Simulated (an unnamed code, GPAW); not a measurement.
**TePdS (model structure) sheet: optical absorption**

A sheet has no bulk dielectric constant, so the results for TePdS (model structure) are given per area. The structure is a model built here, which may or may not match a known phase. The cell is first relaxed with the unnamed code.

Calculated with GPAW 26.7.0; DFT, RPBE, plane-wave PAW (GPAW data sets), scalar-relativistic, RPA, optical limit.

Report form: the programs' logs are mostly left out.

## (1) Set-up

The cell holds 3 atoms: 1 Te, 1 Pd and 1 S. Its edges and angles: a = 3.794 Å, b = 3.794 Å, c = 28.949 Å, α = 90.0°, β = 90.0°, γ = 120.0°. All Se replaced by S in a single layer of TePdSe. Vacuum lies along c. The height across the vacuum is the one that the program set for its solve, not the one typed.

## (2) Relaxation

Spectra hang on bond lengths, so the cell is first brought to its minimum.

This step: DFT, RPBE, plane-wave PAW, default files, scalar-relativistic, relaxation (unnamed code).

input.yaml reads:

```yaml
crystal:
  lattice:
    - [3.7938896042, 0.0, 0.0]
    - [-1.8969448021, 3.2856047764, 0.0]
    - [0.0, 0.0, 18.66527267]
  atoms:
    - { symbol: Te, position: [0.6666666667, 0.3333333333, 0.56896872] }
    - { symbol: Pd, position: [0.0, 0.0, 0.49652134] }
    - { symbol: S, position: [0.3333333333, 0.6666666667, 0.43103128] }
  periodic: [true, true, false]
kpoints:
  mp_grid: { grid: [7, 7, 1] }
scf:
  occupations: { method: fermi_dirac, width: 0.05 }
hamiltonian:
  xc: rpbe
output:
  forces: true
  stress: true
relax:
  f_tol: 0.02
  max_steps: 50
  cell: {}
```

The run is started by

```sh
$ dft run input.yaml --threads 1 --pin off --max-ram 4096MiB --backend cpu --events-out ev --progress --plain --runs-dir out
```

Wall time 35 s (1 thread of Arm Neoverse V2, shared host); peak memory 0.49 GiB.

With the open boundary the program solves in a cell lengthened to 28.9 Å along the normal; volumes below are of that cell.

The steps of the relaxation:

| step | energy less that of the first step (eV) | largest force component (eV/Å) | volume (Å³) |
| --- | --- | --- | --- |
| 1 | 0.0000 | 1.0530 | 360.86 |
| 2 | -0.0286 | 0.6934 | 368.65 |
| 3 | -0.0667 | 0.1739 | 369.35 |
| 4 | -0.0679 | 0.0164 | 369.00 |
| 5 | -0.0680 | 0.0032 | 369.46 |
| 6* | -0.0683 | 0.0031 | 369.46 |

Relaxation steps marked * repeat the geometry before them on a plane-wave basis chosen anew for their cell, so energy and pressure can jump there.

Forces are held to the 6 operations that the run works with; a distortion that breaks them can't arise in this run.

| cell as run | before | after | change |
| --- | --- | --- | --- |
| a (Å) | 3.794 | 3.839 | +1.2 % |
| b (Å) | 3.794 | 3.839 | +1.2 % |

The atoms that moved most (Å, along periodic axes as changes of fractional coordinates times the final cell, across vacuum about the mean position):

| atom | dx | dy | dz | length |
| --- | --- | --- | --- | --- |
| Pd2 | 0.000 | 0.000 | -0.047 | 0.047 |
| Te1 | 0.000 | 0.000 | 0.046 | 0.046 |

Final coordinates:

```
Te Pd S
1.0
     3.83881    0.00000    0.00000
    -1.91940    3.32451    0.00000
     0.00000    0.00000   28.94928
Te Pd S
1 1 1
Direct
  0.66667 0.33333 0.36843
  0.00000 0.00000 0.31852
  0.33333 0.66667 0.27794
```

The relaxation ends with a largest force component of 0.0031 eV/Å.

## (3) Ground state

The self-consistent density comes first; it also tells whether there is a gap, which decides the occupations and the need for a Drude term.

This step: DFT, RPBE, plane-wave PAW (GPAW data sets), scalar-relativistic, ground state (GPAW 26.7.0).

The cell differs from the one that the last finished run ended in (c 28.949 → 18.665 Å).

gs.py reads:

```python
from ase import Atoms
from ase.dft.bandgap import bandgap
from gpaw import GPAW, PW, FermiDirac

atoms = Atoms(['Te', 'Pd', 'S'],
              cell=[[3.838809520102, -0.000000000029, 0.000000000000],
                    [-1.919404760026, 3.324506564712, 0.000000000000],
                    [0.000000000000, 0.000000000000, 18.665272670000]],
              scaled_positions=[[0.666666666667, 0.333333333333, 0.570171328800],
                                [1.000000000000, 1.000000000000, 0.492763063400],
                                [0.333333333333, 0.666666666667, 0.429828671200]],
              pbc=[True, True, False])
atoms.calc = GPAW(mode=PW(400), xc='RPBE', kpts={'size': (7, 7, 1), 'gamma': True},
                  occupations=FermiDirac(0.05), maxiter=150, txt='gs.txt')
print('energy (eV)', atoms.get_potential_energy())
print('Fermi level (eV)', atoms.calc.get_fermi_level())
print('valence electrons', atoms.calc.get_number_of_electrons())
print('gap (eV)', bandgap(atoms.calc, output=None)[0])
print('direct gap (eV)', bandgap(atoms.calc, direct=True, output=None)[0])
atoms.calc.write('gs.gpw')
```

The run is started by

```sh
$ OMP_NUM_THREADS=1 python gs.py
```

This step gave:

```
energy                 : -10.36 eV
Fermi energy           : -1.792 eV
gap on the k-mesh      : 0.5613 eV
direct gap on the mesh : 1.001 eV
electrons              : 28
```

There is a gap, 0.56 eV on this mesh (points off the mesh can give less), so no carriers' term is needed.

## (4) Bands for the response

The response needs many more empty bands than the density does.

This step: DFT, RPBE, plane-wave PAW (GPAW data sets), scalar-relativistic, bands at fixed density (GPAW 26.7.0).

nscf.py reads:

```python
from ase.dft.bandgap import bandgap
from gpaw import GPAW, FermiDirac

calc = GPAW('gs.gpw').fixed_density(kpts={'size': (24, 24, 1), 'gamma': True}, nbands=59, convergence={'bands': 53},
                                    occupations=FermiDirac(0.001), txt='nscf.txt')
print('gap (eV)', bandgap(calc, output=None)[0])
print('direct gap (eV)', bandgap(calc, direct=True, output=None)[0])
print('top band over the Fermi level (eV)', min(calc.get_eigenvalues(kpt=k)[52] for k in range(len(calc.get_ibz_k_points()))) - calc.get_fermi_level())
calc.write('full.gpw', mode='all')
```

The run is started by

```sh
$ OMP_NUM_THREADS=1 python nscf.py
```

This step gave:

- gap on the k-mesh: 0.5085 eV
- direct gap on the mesh: 0.7763 eV

## (5) Dielectric function, RPA

Transitions between filled and empty bands, summed over the zone, give the optical response, so mesh, band count and broadening shape it.

The induced potential is part of this response.

This step: DFT, RPBE, plane-wave PAW (GPAW data sets), scalar-relativistic, RPA, optical limit (GPAW 26.7.0).

df.py reads:

```python
from gpaw.response.df import DielectricFunction

df = DielectricFunction('full.gpw', frequencies={'type': 'nonlinear', 'domega0': 0.03, 'omega2': 8},
                        ecut=80,
                        eta=0.05,
                        nbands=53,
                        truncation='2D',
                        txt='df.txt')
for direction in ['x', 'z']:
    df.get_polarizability(xc='RPA', direction=direction, filename=f'df_{direction}.csv')
```

The run is started by

```sh
$ OMP_NUM_THREADS=1 python df.py
```

Numbers from this step:

```
static polarisability along x : 12.52 Å
```

The absorbance of the free sheet, E ∥ x has structure finer than the step of the table below, so its rows give means over 0.5 eV, whole bins alone (the curve runs from 0 to 15.0 eV). Peaks (eV: height): 1.25: 11.1, 2.59: 11.5, 4.07: 6.24, 6.44: 10.6, 7.15: 11.2, 9.48: 7.83, 10.74: 9.13.

Sum at mesh points, not converged in k; values under the direct gap are tails of Lorentzian lines. Table of absorbance of the free sheet, E ∥ x by photon energy; means over each step:

| photon energy (eV) | absorbance of the free sheet, E ∥ x (%) |
| --- | --- |
| 0.5 | 0.603 |
| 1.0 | 8.39 |
| 1.5 | 10.2 |
| 2.0 | 8.66 |
| 2.5 | 10.6 |
| 3.0 | 8.54 |
| 3.5 | 5.66 |
| 4.0 | 5.40 |
| 4.5 | 4.50 |
| 5.0 | 4.07 |
| 5.5 | 4.77 |
| 6.0 | 6.06 |
| 6.5 | 8.74 |
| 7.0 | 9.06 |
| 7.5 | 9.05 |
| 8.0 | 6.38 |
| 8.5 | 5.22 |
| 9.0 | 5.99 |
| 9.5 | 6.67 |
| 10.0 | 6.01 |
| 10.5 | 7.78 |
| 11.0 | 8.05 |
| 11.5 | 6.53 |
| 12.0 | 6.48 |
| 12.5 | 5.69 |
| 13.0 | 5.59 |
| 13.5 | 5.01 |
| 14.0 | 4.94 |
| 14.5 | 5.03 |

The Im polarisability per area has structure finer than the step of the table below, so its rows give means over 0.5 eV, whole bins alone (the curve runs from 0 to 15.0 eV). Peaks (eV: height): E ∥ x 0.91: 17.3, 1.21: 15.9; E ∥ z 3.89: 0.0834, 7.32: 0.197, 10.17: 0.206, 12.02: 0.283, 13.25: 0.283.

Sum at mesh points, not converged in k; values under the direct gap are tails of Lorentzian lines. Im polarisability per area against photon energy; means over each step:

| photon energy (eV) | E ∥ x (Å) | E ∥ z (Å) |
| --- | --- | --- |
| 0.5 | 1.52 | 8.7e-4 |
| 1.0 | 14.4 | 0.00623 |
| 1.5 | 12.2 | 0.0174 |
| 2.0 | 7.48 | 0.0432 |
| 2.5 | 7.50 | 0.0254 |
| 3.0 | 4.94 | 0.0251 |
| 3.5 | 2.71 | 0.0431 |
| 4.0 | 2.24 | 0.0511 |
| 4.5 | 1.65 | 0.0314 |
| 5.0 | 1.34 | 0.0782 |
| 5.5 | 1.43 | 0.0832 |
| 6.0 | 1.69 | 0.0929 |
| 6.5 | 2.33 | 0.103 |
| 7.0 | 2.24 | 0.169 |
| 7.5 | 2.09 | 0.159 |
| 8.0 | 1.35 | 0.124 |
| 8.5 | 1.02 | 0.137 |
| 9.0 | 1.11 | 0.129 |
| 9.5 | 1.18 | 0.149 |
| 10.0 | 1.00 | 0.191 |
| 10.5 | 1.26 | 0.177 |
| 11.0 | 1.26 | 0.173 |
| 11.5 | 0.955 | 0.205 |
| 12.0 | 0.911 | 0.257 |
| 12.5 | 0.759 | 0.252 |
| 13.0 | 0.717 | 0.251 |
| 13.5 | 0.615 | 0.260 |
| 14.0 | 0.583 | 0.222 |
| 14.5 | 0.574 | 0.234 |

## (6) Results

```yaml
static_polarisability_along_x: 12.5 Å
```

What this shows: At this level (RPBE, RPA) the TePdS sheet has a static in-plane polarisability of 12.52 Å and absorbs 10.0 % of green light at normal incidence. On the mesh the gap is 0.51 eV and the least direct gap 0.78 eV, so on this mesh the band edges lie at different points. Excitons and phonon-assisted transitions are missing; RPBE gaps are as a rule too small, which pulls the onset down and the polarisability up. Spin-orbit coupling is left out although heavy atoms are present. GPAW gives the polarisability directly, with the Coulomb interaction cut off across the sheet. In this version of GPAW the matrix elements of the optical limit are incomplete, which can lower ε − 1 by up to a tenth where first-row anions or d states rule, and shift it by more in d metals. The sum runs over mesh points 0.08 Å⁻¹ apart with no interpolation, so peaks are partly noise of the mesh; over so small a direct gap single mesh points weigh heavily, so ε∞, n and their changes from run to run can be far off. Besides steps told in other documents, this task had 1 step that the program refused or didn't finish; those not told in a step above aren't shown.

[Machine, clock and banner lines and Python warnings are left out of the logs.]

[Logs are printed without paths, hosts, clocks, repeated set-up lines and the standing remarks that a program may print on its own settings, such as how far it seeks lower states.]

[Hosts, paths, dates, database ids (printed as entryN), source tags and the programs' standing remarks are cut or masked in the printed files.]
